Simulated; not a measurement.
# AlNi (Pm-3m): optical mode 1 T1u, doublet against strain, fitted and tested on a withheld row

The database entry behind the starting cell differs from later determinations by our own check (about 0.2 % short), so it need not match the best structure at ambient conditions.

System: AlNi (Pm-3m), 1 Al and 1 Ni in the cell. From the study “AlNi (Pm-3m): modes against uniaxial strain along [001]”.

Method: DFT LDA, scalar-relativistic, plane waves, PAW; PAW set soft_1. Settings shared by all rows: cutoff 420 eV. These are harmonic frequencies at zero temperature: anharmonic shifts, linewidths and thermal expansion are left out. The runs are without spin polarisation, although the cell has an odd electron count. The PAW files were made for PBE; the program adapts parts of them to the functional of the run, but their partial waves stay those of PBE, an approximation that was not tested in this session. Only the zone centre was solved, so an instability at another wavevector cannot show here.

Optical modes are counted from below at rest and tracked from member to member by their patterns, and modes that stay within 0.3 cm⁻¹ of each other stand once; labels, where given, are those at rest; the edges not held and the atoms are relaxed in each cell; all runs use 16×16×16 k points and Methfessel-Paxton smearing of 0.2 eV.

The table, with one value held back:

```csv
strain (%),"optical mode 1 T1u, doublet (cm⁻¹)"
-4,312.79
-3,311.84
-2,310.66
-1,309.11
0,307.26
1,305.29
2,?
3,301.19
4,299.00
```

Q: Choose a law, fit it, and give the withheld optical mode 1 T1u, doublet (strain = 2 %).

**Law.** A mode that keeps its pattern shifts smoothly with strain, linearly at first; a cubic holds the slope and its change. In symbols, ω = c0 + c1 x + c2 x² + c3 x³, x in %, with optical mode 1 T1u, doublet in cm⁻¹.

**Fit.** Least squares on 8 rows gives c0 = 307.288, c1 = -1.8822, c2 = -0.086602 and c3 = 0.010173.

```csv
strain (%),computed,fit,computed − fit
-4,312.79,312.780,0.010
-3,311.84,311.881,-0.041
-2,310.66,310.625,0.035
-1,309.11,309.073,0.037
0,307.26,307.288,-0.028
1,305.29,305.329,-0.039
3,301.19,301.137,0.053
4,299.00,299.025,-0.025
```

At zero strain the mode shifts by -1.88 cm⁻¹, or -0.613 %, for each percent of strain.

**Prediction.** At strain = 2 % the law predicts 303.259 cm⁻¹. The computed value is 303.28 cm⁻¹, 0.021 above the prediction (under 0.1 % of it). The row lies between fitted rows, so this is an interpolation. The miss is smaller than the rms residual of the fit, 0.036.

Wall times in the study that this comes from, which may hold more runs than are used here (LDA, AlNi, 2 atoms, cutoff 420 eV), all on 4 threads of Intel Xeon Platinum 8375C at 2.90GHz (Ice Lake), shared host:

| run | k-mesh | runs | wall time |
| --- | --- | --- | --- |
| cell relaxation | 8×8×8 | 1 | 2.1 s |
| cell relaxation | 14×14×14 | 1 | 4.6 s |
| cell relaxation | 16×16×16 | 9 | 5 to 16 s each |
| DFPT phonons | 16×16×16 | 9 | 13 to 32 s each |

[Logs are printed without paths, hosts, clocks, repeated set-up lines and the standing remarks that a program may print on its own settings, such as how far it seeks lower states.]

[Hosts, paths, dates, database ids (printed as entryN), source tags and the programs' standing remarks are cut or masked in the printed files.]
